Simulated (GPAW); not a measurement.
# P K ELNES/XANES of CaNi2P2 (I4/mmm) from DFT, part 2 of 3

What does one-electron theory with a core hole give for the P K edge of CaNi2P2 (I4/mmm)?

GPAW 26.7.0; X-ray absorption from dipole matrix elements to empty bands, plane-wave PAW LDA.

So far. Step 2 (The field without a hole): The mesh shows no gap, so the system is treated as a metal and the core electron is put at the Fermi level (neutral cell).

## (4) Spectrum with XCH, P atom 4

The holes are 5.4 Å apart. In GPAW the data set carries the hole's charge, so charge=0 means a charged cell and charge=-1 a neutral one. The excited electron is kept in the cell, where it fills the lowest empty states and screens the hole. After the field has converged, empty bands are computed with the density fixed and the dipole matrix elements are summed.

The absorber has 4 Ni at 2.27 Å and 1 P at 2.32 Å (5-fold, site symmetry 4mm).

File xas.py:

```python
import numpy as np
from ase import Atoms
from ase.parallel import parprint, paropen
from gpaw import GPAW, PW, FermiDirac, Mixer, MixerDif, setup_paths
from gpaw.test import gen
setup_paths.insert(0, '.')
gen('P', name='fch1s', xcname='LDA', corehole=(1, 0, 1), write_xml=True)
from gpaw.mpi import world
world.barrier()

atoms = Atoms('Ni4Ca2P4',
    cell=[[-1.94465983, 1.94465983, 4.65563127],
     [1.94465983, -1.94465983, 4.65563127],
     [3.88931967, 3.88931967, 0]],
    scaled_positions=[[0, 0.5, 0.25],
     [0.5, 0, 0.75],
     [0.5, 0, 0.25],
     [0, 0.5, 0.75],
     [0, 0, 0],
     [0.5, 0.5, 0.5],
     [0.37561147, 0.37561147, 0],
     [0.87561147, 0.87561147, 0.5],
     [0.62438853, 0.62438853, 0],
     [0.12438853, 0.12438853, 0.5]],
    magmoms=[2.0, 2.0, 2.0, 2.0, 0.0, 0.0, 0.0, 0.0, 0.0, 0.0],
    pbc=True)
atoms.calc = calc = GPAW(legacy_gpaw=True, mode=PW(430, force_complex_dtype=True), xc='LDA', setups={6: 'fch1s'},
    kpts={'size': (4, 4, 3), 'gamma': True}, occupations=FermiDirac(0.1),
    charge=-1, mixer=MixerDif(0.05, 8, 50), maxiter=150,
    convergence={'density': 0.0001, 'eigenstates': 1e-6}, txt='scf.txt')
energy = atoms.get_potential_energy() + calc.get_reference_energy()
ef = calc.get_fermi_level()
out = dict(energy=energy, fermi=ef, forces=atoms.get_forces().tolist(), magmoms=atoms.get_magnetic_moments().tolist())
parprint(f'all-electron energy {energy:.4f} eV, Fermi level {ef:.4f} eV')
ev = np.array([[calc.get_eigenvalues(k, s) for k in range(len(calc.get_ibz_k_points()))] for s in range(calc.get_number_of_spins())])
out['homo'], out['lumo'], out['counts'] = ev[ev < ef].max(), ev[ev > ef].min(), sorted(set((ev < ef).sum((0, 2)).tolist()))
out['filled'] = (ev[:, 0] < ef).sum(1).tolist()

from ase.units import Ha
from gpaw.xas import dipole_matrix_elements
nb = int(calc.get_number_of_electrons() / 2) + 107
top, nb = nb, nb + 8 + nb // 12
nscf = calc.fixed_density(kpts={'size': (4, 4, 4), 'gamma': True}, nbands=nb,
    convergence={'bands': top, 'eigenstates': 1e-5}, maxiter=60, txt='nscf.txt')
cell = atoms.cell.array
ops = [cell.T @ U.T @ np.linalg.inv(cell.T) for U in nscf.wfs.kd.symmetry.op_scc]
E = np.arange(-6, 34, 0.1)
fwhm = np.interp(E, [4, 25], [0.9, 3.5])
Y, X, zero, highest = 0, 0, 1e9, 1e9
for spin in range(nscf.get_number_of_spins()):
    wfs = nscf.wfs
    A = dipole_matrix_elements(wfs.setups[6])
    eps = np.zeros((wfs.kd.nibzkpts, nb))
    d = np.zeros((3, A.shape[1], wfs.kd.nibzkpts, nb), complex)
    for kpt in wfs.kpt_u:
        if kpt.s == spin and 6 in kpt.P_ani:
            eps[kpt.k] = kpt.eps_n * Ha
            d[:, :, kpt.k] = (kpt.weight * wfs.nspins / 2) ** 0.5 * np.inner(A, kpt.P_ani[6])
    world.sum(eps)
    world.sum(d)
    T = np.einsum('amkn,bmkn->abkn', d, d.conj()).real
    T = sum(np.einsum('ai,ijkn,bj->abkn', R, T, R) for R in ops) / len(ops)
    empty = eps > ef
    zero, highest = min(zero, eps[empty].min()), min(highest, eps[:, top - 1].min())
    lines = [(eps, T, empty)] if spin == 0 else lines + [(eps, T, empty)]
for eps, T, empty in lines:
    f = np.einsum('aakn->akn', T).reshape(3, -1)
    x = eps.ravel() - zero
    w = np.interp(x, E, fwhm) / 2.35482
    g = np.exp(-0.5 * ((E[:, None] - x) / w) ** 2) / (w * (2 * np.pi) ** 0.5)
    Y = Y + (f * empty.ravel()) @ g.T
    X = X + (f * ~empty.ravel()) @ g.T
out.update(E=E.round(2).tolist(), xas=Y.tolist(), xes=X.tolist(), zero=zero, valid=highest - zero, nk=len(eps), nb=nb)
for i in range(0, len(E), 10):
    parprint(f'{E[i]:7.2f}', *(f'{v:10.3e}' for v in Y[:, i]))
import json
with paropen('out.json', 'w') as f:
    json.dump(out, f)
```

Started as:

```console
OMP_NUM_THREADS=1 mpirun -n 2 gpaw python xas.py
```

Numbers of over 12 decimals in the logs are rounded to 6 here.

The log of the run:

```text
Input parameters:
  charge: -1
  convergence: {density: 0.0001,
                eigenstates: 1e-06}
  kpts: {gamma: True,
         size: (4, 4, 3)}
  maxiter: 150
  mixer: {backend: pulay,
          beta: 0.05,
          method: difference,
          nmaxold: 8,
          weight: 50}
  mode: {ecut: 430.0,
         force_complex_dtype: True,
         name: pw}
  occupations: {fixmagmom: False,
                name: fermi-dirac,
                width: 0.1}
  setups: {6: fch1s}

Initialize ...

[... PAW data sets ...]

Reference energy: -237068.071269  # eV

Spin-polarized calculation.
Initial magnetic moment: 8.000000

[... convergence settings ...]
Symmetries present (total): 4
  [... symmetry matrices ...]

48 k-points: 4 x 4 x 3 Monkhorst-Pack grid + [1/8,1/8,0.000000]
14 k-points in the irreducible part of the Brillouin zone
       k-points in crystal coordinates                weights
   0:     0.00000000    0.00000000    0.00000000          1/48
   1:     0.00000000    0.00000000    0.33333333          2/48
   2:     0.25000000   -0.25000000    0.00000000          2/48
   3:     0.25000000   -0.25000000    0.33333333          4/48
   4:     0.25000000    0.00000000    0.00000000          4/48
   5:     0.25000000    0.00000000    0.33333333          8/48
   6:     0.25000000    0.25000000    0.00000000          2/48
   7:     0.25000000    0.25000000    0.33333333          4/48
   8:     0.50000000    0.00000000    0.00000000          2/48
   9:     0.50000000    0.00000000    0.33333333          4/48
          ...
  13:     0.50000000    0.50000000    0.33333333          2/48

Wave functions: Plane wave expansion
  Cutoff energy: 430.000 eV
  Number of coefficients (min, max): 2838, 2862
  Pulay-stress correction: 0.000000 eV/Ang^3 (de/decut=0.000000)
  Using FFTW library
  Wavefunction extrapolation:
    Improved wavefunction reuse through dual PAW basis

Occupation numbers: Fermi-Dirac:
  width: 0.1000  # eV

Eigensolver
   Davidson(niter=2)

Densities:
  Coarse grid: 27*27*27 grid
  Fine grid: 54*54*54 grid
  Total Charge: 0.000000

Density mixing:
  Method: difference
  Backend: pulay
  Linear mixing parameter: 0.05
  old densities: 8
  Width of damping distribution: 1.1
  Damping of long wavelength oscillations: 50

[... Hamiltonian set-up ...]
Number of atoms: 10
Number of atomic orbitals: 74
Number of bands in calculation: 72
Number of valence electrons: 105
Bands to converge: occupied

... initialized

Initializing position-dependent things.

Density initialized from atomic densities
Creating initial wave functions:
  72 bands from LCAO basis set

             P

       P     Ca

              Ni
       PNi        Ni
            Ni
             P

       Ca

Atomic positions and initial magnetic moments

Positions:
   0 Ni     1.944660    0.000000    2.327816    ( 0.0000,  0.0000,  2.0000)
   1 Ni     1.944660    3.889320    2.327816    ( 0.0000,  0.0000,  2.0000)
   2 Ni     0.000000    1.944660    2.327816    ( 0.0000,  0.0000,  2.0000)
   3 Ni     3.889320    1.944660    2.327816    ( 0.0000,  0.0000,  2.0000)
   4 Ca     0.000000    0.000000    0.000000    ( 0.0000,  0.0000,  0.0000)
   5 Ca     1.944660    1.944660    4.655631    ( 0.0000,  0.0000,  0.0000)
   6 P     -0.000000    0.000000    3.497417    ( 0.0000,  0.0000,  0.0000)
   7 P      1.944660    1.944660    8.153048    ( 0.0000,  0.0000,  0.0000)
   8 P      0.000000   -0.000000    5.813846    ( 0.0000,  0.0000,  0.0000)
   9 P      1.944660    1.944660    1.158214    ( 0.0000,  0.0000,  0.0000)

Unit cell:
           periodic     x           y           z      points  spacing
  1. axis:    yes   -1.944660    1.944660    4.655631    27     0.1754
  2. axis:    yes    1.944660   -1.944660    4.655631    27     0.1754
  3. axis:    yes    3.889320    3.889320    0.000000    27     0.2037

  Lengths:   5.407246   5.407246   5.500329
[...]
iter:   8   -98.107555c  -3.03  -2.30    -0.0215
iter:   9   -98.083302c  -3.32  -2.34    -0.0463
iter:  10   -98.082820c  -3.41  -2.62    -0.0437
iter:  11   -98.077910c  -3.92  -2.76    -0.0437
iter:  12   -98.078145c  -4.81  -3.29    -0.0431
iter:  13   -98.077768c  -5.04  -3.33    -0.0425
iter:  14   -98.077657c  -5.54  -3.61    -0.0425
iter:  15   -98.077522c  -5.53  -3.78    -0.0425
iter:  16   -98.077537c  -6.96c -4.17c   -0.0425

Converged after 16 iterations.

Dipole moment: (-0.000000, 0.000000, -0.153586) |e|*Ang

Total magnetic moment: (0.000000, 0.000000, -0.042508)
Local magnetic moments:
   0 Ni ( 0.000000,  0.000000, -0.002048)
   1 Ni ( 0.000000,  0.000000, -0.002048)
   2 Ni ( 0.000000,  0.000000, -0.002048)
   3 Ni ( 0.000000,  0.000000, -0.002048)
   4 Ca ( 0.000000,  0.000000,  0.001156)
   5 Ca ( 0.000000,  0.000000,  0.001159)
   6 P  ( 0.000000,  0.000000, -0.052187)
   7 P  ( 0.000000,  0.000000,  0.000334)
   8 P  ( 0.000000,  0.000000,  0.000264)
   9 P  ( 0.000000,  0.000000,  0.000090)

Energy contributions relative to reference atoms: (reference = -237068.071269)

Kinetic:        +70.368818
Potential:      -49.909337
External:        +0.000000
XC:            -117.070877
Entropy (-ST):   -0.142618
Local:           -1.394832
SIC:             +0.000000
--------------------------
Free energy:    -98.148846
Extrapolated:   -98.077537

Spin contamination: 0.282656 electrons
Showing only first 2 kpts
                      Up                     Down
 Kpt  Band  Eigenvalues  Occupancy  Eigenvalues  Occupancy
  0    50      8.18372    0.99968      8.17751    0.99969
  0    51      8.34484    0.99838      8.33645    0.99851
  0    52      9.12431    0.20206      9.12812    0.19599
  0    53      9.19146    0.11456      9.16691    0.14191

  1    50      8.30157    0.99895      8.29407    0.99902
  1    51      8.31354    0.99881      8.29997    0.99896
  1    52      8.38769    0.99751      8.38380    0.99760
  1    53      8.63010    0.97258      8.61636    0.97602

Fermi level: 8.98696

No gap
No difference between direct/indirect transitions

Forces in eV/Ang:
  0 Ni    0.20620   -0.04176   -0.22343
  1 Ni   -0.20620    0.04176   -0.22343
  2 Ni   -0.04176    0.20620   -0.22343
  3 Ni    0.04176   -0.20620   -0.22343
  4 Ca    0.00000    0.00000   -0.05994
  5 Ca    0.00000    0.00000    0.06015
  6 P     0.00000    0.00000   -0.31079
  7 P     0.00000   -0.00000   -0.26110
  8 P     0.00000    0.00000    1.22918
  9 P     0.00000   -0.00000    0.22977
Scalar-relativistic atomic LDA calculation for P (Phosphorus, Z=15)
Core hole in 1s state (1s occupation: 1.0)
450 radial gridpoints.
|------------------------------------------------|
|------------------------------------------------|
[... the atom generator's iteration count ...]

Energy contributions:
-------------------------
Kinetic:     +261.768075
XC:           -17.966184
Potential:   -505.274962
-------------------------
Total:       -261.473071

state      eigenvalue         ekin         rmax
-----------------------------------------------
1s^1.0 :   -82.316117   109.824186        0.067
2s^2.0 :    -7.841975    17.549438        0.402
2p^6.0 :    -6.203561    17.373857        0.327
3s^2.0 :    -0.984498     2.880452        1.418
3p^3.0 :    -0.625684     2.280322        1.541
-----------------------------------------------
(units: Bohr and Hartree)

Generating PAW setup
Kinetic energy of the core from tauc = 249.749155
Cutoffs:
rc(s)=1.800
rc(p)=1.800
rc(d)=1.800
rc(vbar)=1.620
rc(comp)=1.800
rc(nct)=1.800

Kinetic energy of the core states: 249.166204
Charge: 1.0
Core electrons: 9.0
Valence electrons: 5.0
Pseudo-core charge: 0.082129
Shape function alpha=3.086
Pseudo-electron charge 5.474914
state    eigenvalue         norm
--------------------------------
3s(2) :    -0.984498     1.193424
*s    :     0.015502
3p(3) :    -0.625684     1.001979
*p    :     0.374316
*d    :     0.000000
--------------------------------

Diagonalizing with gridspacing h=0.050

state   all-electron     PAW
-------------------------------
3s:      -0.984498    -0.984928
3p:      -0.625684    -0.626173
*d:                   -0.152187
*f:                   -0.017358
-------------------------------
all-electron energy -237166.1488 eV, Fermi level 8.9870 eV
  -6.00  1.266e-60  1.266e-60  5.623e-61
  -5.00  3.087e-44  3.087e-44  1.497e-44
  -4.00  8.259e-31  8.259e-31  4.329e-31
  -3.00  2.493e-20  2.493e-20  1.365e-20
  -2.00  8.967e-13  8.967e-13  4.795e-13
  -1.00  4.305e-08  4.305e-08  2.256e-08
  -0.00  4.248e-06  4.248e-06  4.151e-06
[...]
31.00  4.633e-06  4.633e-06  4.237e-06
  32.00  4.885e-06  4.885e-06  5.183e-06
  33.00  5.647e-06  5.647e-06  6.374e-06
```

Elapsed: 4.6 min, on 2 MPI ranks of Arm Neoverse V2, shared host; peak memory 0.61 GiB.

The P K spectrum, P atom 4, excited-electron core hole (neutral cell) (energy from the lowest empty level; intensity scaled to a mean of 1 over the first 20 eV; polarised curves are means over the symmetry-equivalent atoms):

```
E (eV)  isotropic  ε ⊥ c  ε ∥ c
 -2.00       0.00   0.00   0.00
 -1.25       0.00   0.00   0.00
 -0.50       0.09   0.11   0.07
  0.25       0.83   0.74   1.01
  1.00       1.43   0.89   2.51
  1.75       0.97   0.64   1.63
  2.50       0.90   0.48   1.76
  3.25       1.31   0.99   1.97
  4.00       1.56   1.38   1.93
  4.75       1.57   1.64   1.43
  5.50       1.11   1.33   0.67
  6.25       1.11   1.25   0.84
  7.00       1.24   1.35   1.02
  7.75       1.35   1.53   1.00
  8.50       1.31   1.49   0.95
  9.25       1.03   1.16   0.75
 10.00       0.77   0.89   0.52
 10.75       0.64   0.73   0.46
 11.50       0.65   0.71   0.53
 12.25       0.74   0.73   0.76
 13.00       0.86   0.73   1.12
 13.75       0.86   0.65   1.26
 14.50       0.77   0.59   1.13
 15.25       0.75   0.63   1.00
 16.00       0.80   0.73   0.93
 16.75       0.85   0.84   0.87
 17.50       0.89   0.91   0.86
 18.25       0.90   0.89   0.90
 19.00       0.86   0.82   0.92
 19.75       0.80   0.76   0.89
 20.50       0.77   0.73   0.84
 21.25       0.75   0.73   0.81
 22.00       0.74   0.73   0.76
 22.75       0.73   0.74   0.70
 23.50       0.71   0.76   0.62
 24.25       0.71   0.79   0.55
 25.00       0.71   0.82   0.50
 25.75       0.72   0.84   0.49
 26.50       0.72   0.84   0.49
 27.25       0.71   0.82   0.49
 28.00       0.67   0.77   0.48
 28.75       0.63   0.71   0.46
 29.50       0.58   0.65   0.46
 30.25       0.55   0.59   0.47
 31.00       0.55   0.56   0.52
 31.75       0.59   0.58   0.60
```

Main maxima below 24 eV (height): 1.0 eV (1.43), 4.4 eV (1.74), 8.0 eV (1.37), 13.3 eV (0.88) and 17.9 eV (0.90). A K edge sees empty p states on the absorber.

The total-energy difference is 2131.51 eV. The functional leaves an error in such absolute values: in the free atom LDA prices this hole 8.5 eV below PBE (computed apart), and PBE is itself good to a few eV.

## (5) Spectrum with FCH, P atom 4

The holes are 5.4 Å apart. In GPAW the data set carries the hole's charge, so charge=0 means a charged cell and charge=-1 a neutral one. The excited electron is left out and a uniform background balances the charge. After the field has converged, empty bands are computed with the density fixed and the dipole matrix elements are summed.

Changed against the first core-hole run: core hole to FCH.

xas.py, as its differences from that of step 4:

```diff
@@ -28,3 +28,3 @@
     kpts={'size': (4, 4, 3), 'gamma': True}, occupations=FermiDirac(0.1),
-    charge=-1, mixer=MixerDif(0.05, 8, 50), maxiter=150,
+    charge=0, mixer=MixerDif(0.05, 8, 50), maxiter=150,
     convergence={'density': 0.0001, 'eigenstates': 1e-6}, txt='scf.txt')
```

The log of the run:

```text
Input parameters:
  convergence: {density: 0.0001,
                eigenstates: 1e-06}
  kpts: {gamma: True,
         size: (4, 4, 3)}
  maxiter: 150
  mixer: {backend: pulay,
          beta: 0.05,
          method: difference,
          nmaxold: 8,
          weight: 50}
  mode: {ecut: 430.0,
         force_complex_dtype: True,
         name: pw}
  occupations: {fixmagmom: False,
                name: fermi-dirac,
[...]
3s:      -0.984498    -0.984928
3p:      -0.625684    -0.626173
*d:                   -0.152187
*f:                   -0.017358
-------------------------------
all-electron energy -237174.9667 eV, Fermi level 8.6584 eV
  -6.00  3.662e-61  3.662e-61  7.015e-61
  -5.00  1.106e-44  1.106e-44  1.944e-44
  -4.00  3.687e-31  3.687e-31  5.872e-31
  -3.00  1.387e-20  1.387e-20  1.955e-20
[...]
32.00  4.717e-06  4.717e-06  4.783e-06
  33.00  5.311e-06  5.311e-06  5.932e-06
[key lines of the parts left out:]
Converged after 17 iterations.
Dipole moment: (-0.000000, 0.000000, -0.143640) |e|*Ang
Free energy:   -106.973761
Fermi level: 8.65837
```

The job ended after 4.7 min (2 MPI ranks; peak memory 0.61 GiB; 9.3 min of CPU time).

```
E (eV)  first run  this run
  -2.0       0.00      0.00
  -1.0       0.00      0.00
   0.0       0.51      0.50
   1.0       1.43      1.39
   2.0       0.84      1.00
   3.0       1.21      0.95
   4.0       1.56      1.36
   5.0       1.36      1.64
   6.0       1.08      1.11
   7.0       1.24      1.18
   8.0       1.37      1.34
   9.0       1.13      1.27
  10.0       0.77      0.89
  11.0       0.63      0.66
  12.0       0.70      0.66
  13.0       0.86      0.81
  14.0       0.83      0.87
  15.0       0.75      0.76
  16.0       0.80      0.77
  17.0       0.87      0.84
  18.0       0.90      0.89
  19.0       0.86      0.87
  20.0       0.79      0.81
  21.0       0.76      0.76
  22.0       0.74      0.74
  23.0       0.72      0.73
  24.0       0.71      0.71
  25.0       0.71      0.71
  26.0       0.72      0.72
  27.0       0.71      0.73
  28.0       0.67      0.70
  29.0       0.61      0.64
  30.0       0.56      0.58
  31.0       0.55      0.55
  32.0       0.61      0.58
```

Against the first run the r.m.s. difference is 10 %. The highest intensity below 16 eV goes from 4.4 eV (1.74) to 4.8 eV (1.68).

The photon energy of the zero moves by -0.16 eV.

## (6) Spectrum with HCH, P atom 4

The holes are 5.4 Å apart. The data set carries half a charge, which charge=0 leaves uncompensated but for the background. Half a hole is Slater's transition state, a compromise that weakens the attraction. After the field has converged, empty bands are computed with the density fixed and the dipole matrix elements are summed.

Changed against the first core-hole run: core hole from full to half.

xas.py, as its differences from that of step 5:

```diff
@@ -6,3 +6,3 @@
 setup_paths.insert(0, '.')
-gen('P', name='fch1s', xcname='LDA', corehole=(1, 0, 1), write_xml=True)
+gen('P', name='hch1s', xcname='LDA', corehole=(1, 0, 0.5), write_xml=True)
 from gpaw.mpi import world
@@ -26,3 +26,3 @@
     pbc=True)
-atoms.calc = calc = GPAW(legacy_gpaw=True, mode=PW(430, force_complex_dtype=True), xc='LDA', setups={6: 'fch1s'},
+atoms.calc = calc = GPAW(legacy_gpaw=True, mode=PW(430, force_complex_dtype=True), xc='LDA', setups={6: 'hch1s'},
     kpts={'size': (4, 4, 3), 'gamma': True}, occupations=FermiDirac(0.1),
```

The log of the run:

```text
Input parameters:
  convergence: {density: 0.0001,
                eigenstates: 1e-06}
  kpts: {gamma: True,
         size: (4, 4, 3)}
  maxiter: 150
  mixer: {backend: pulay,
          beta: 0.05,
          method: difference,
          nmaxold: 8,
          weight: 50}
  mode: {ecut: 430.0,
         force_complex_dtype: True,
         name: pw}
  occupations: {fixmagmom: False,
                name: fermi-dirac,
[...]
3s:      -0.734216    -0.734581
3p:      -0.397915    -0.398271
*d:                   -0.029658
*f:                    0.030072
-------------------------------
all-electron energy -238250.5836 eV, Fermi level 8.7174 eV
  -6.00  2.325e-60  2.325e-60  9.830e-61
  -5.00  5.588e-44  5.588e-44  2.827e-44
  -4.00  1.453e-30  1.453e-30  8.752e-31
  -3.00  4.162e-20  4.162e-20  2.931e-20
[...]
32.00  5.036e-06  5.036e-06  4.602e-06
  33.00  5.463e-06  5.463e-06  5.758e-06
[key lines of the parts left out:]
Converged after 14 iterations.
Dipole moment: (-0.000000, -0.000000, -0.061425) |e|*Ang
Free energy:    -83.255519
Fermi level: 8.71739
```

Wall time 4.4 min (2 MPI ranks); peak memory 0.63 GiB.

```
E (eV)  first run  this run
  -2.0       0.00      0.00
  -1.0       0.00      0.01
   0.0       0.51      0.55
   1.0       1.43      1.10
   2.0       0.84      0.97
   3.0       1.21      0.79
   4.0       1.56      1.31
   5.0       1.36      1.62
   6.0       1.08      1.11
   7.0       1.24      1.14
   8.0       1.37      1.30
   9.0       1.13      1.40
  10.0       0.77      1.06
  11.0       0.63      0.76
  12.0       0.70      0.67
  13.0       0.86      0.80
  14.0       0.83      0.89
  15.0       0.75      0.79
  16.0       0.80      0.78
  17.0       0.87      0.83
  18.0       0.90      0.90
  19.0       0.86      0.91
  20.0       0.79      0.86
  21.0       0.76      0.80
  22.0       0.74      0.77
  23.0       0.72      0.75
  24.0       0.71      0.73
  25.0       0.71      0.72
  26.0       0.72      0.74
  27.0       0.71      0.75
  28.0       0.67      0.72
  29.0       0.61      0.67
  30.0       0.56      0.60
  31.0       0.55      0.55
  32.0       0.61      0.55
```

Against the first run the r.m.s. difference is 16 %. The highest intensity below 16 eV goes from 4.4 eV (1.74) to 4.9 eV (1.63).

[end of part 2 of 3]

[Banner, clock and machine lines of the logs are left out without a mark of their own.]

[Logs are printed without paths, hosts, clocks, repeated set-up lines and the standing remarks that a program may print on its own settings, such as how far it seeks lower states.]

[Hosts, paths, dates, database ids (printed as entryN), source tags and the programs' standing remarks are cut or masked in the printed files.]

[Lists of maxima count a maximum above −3 eV only where it reaches 4 % of the highest in the window and stands out from its surroundings by 2 % of it (1.5 % where it reaches 55 %); shoulders and weaker maxima are passed over, and of the rest the first, up to two pre-edge ones and the few strongest are named.]
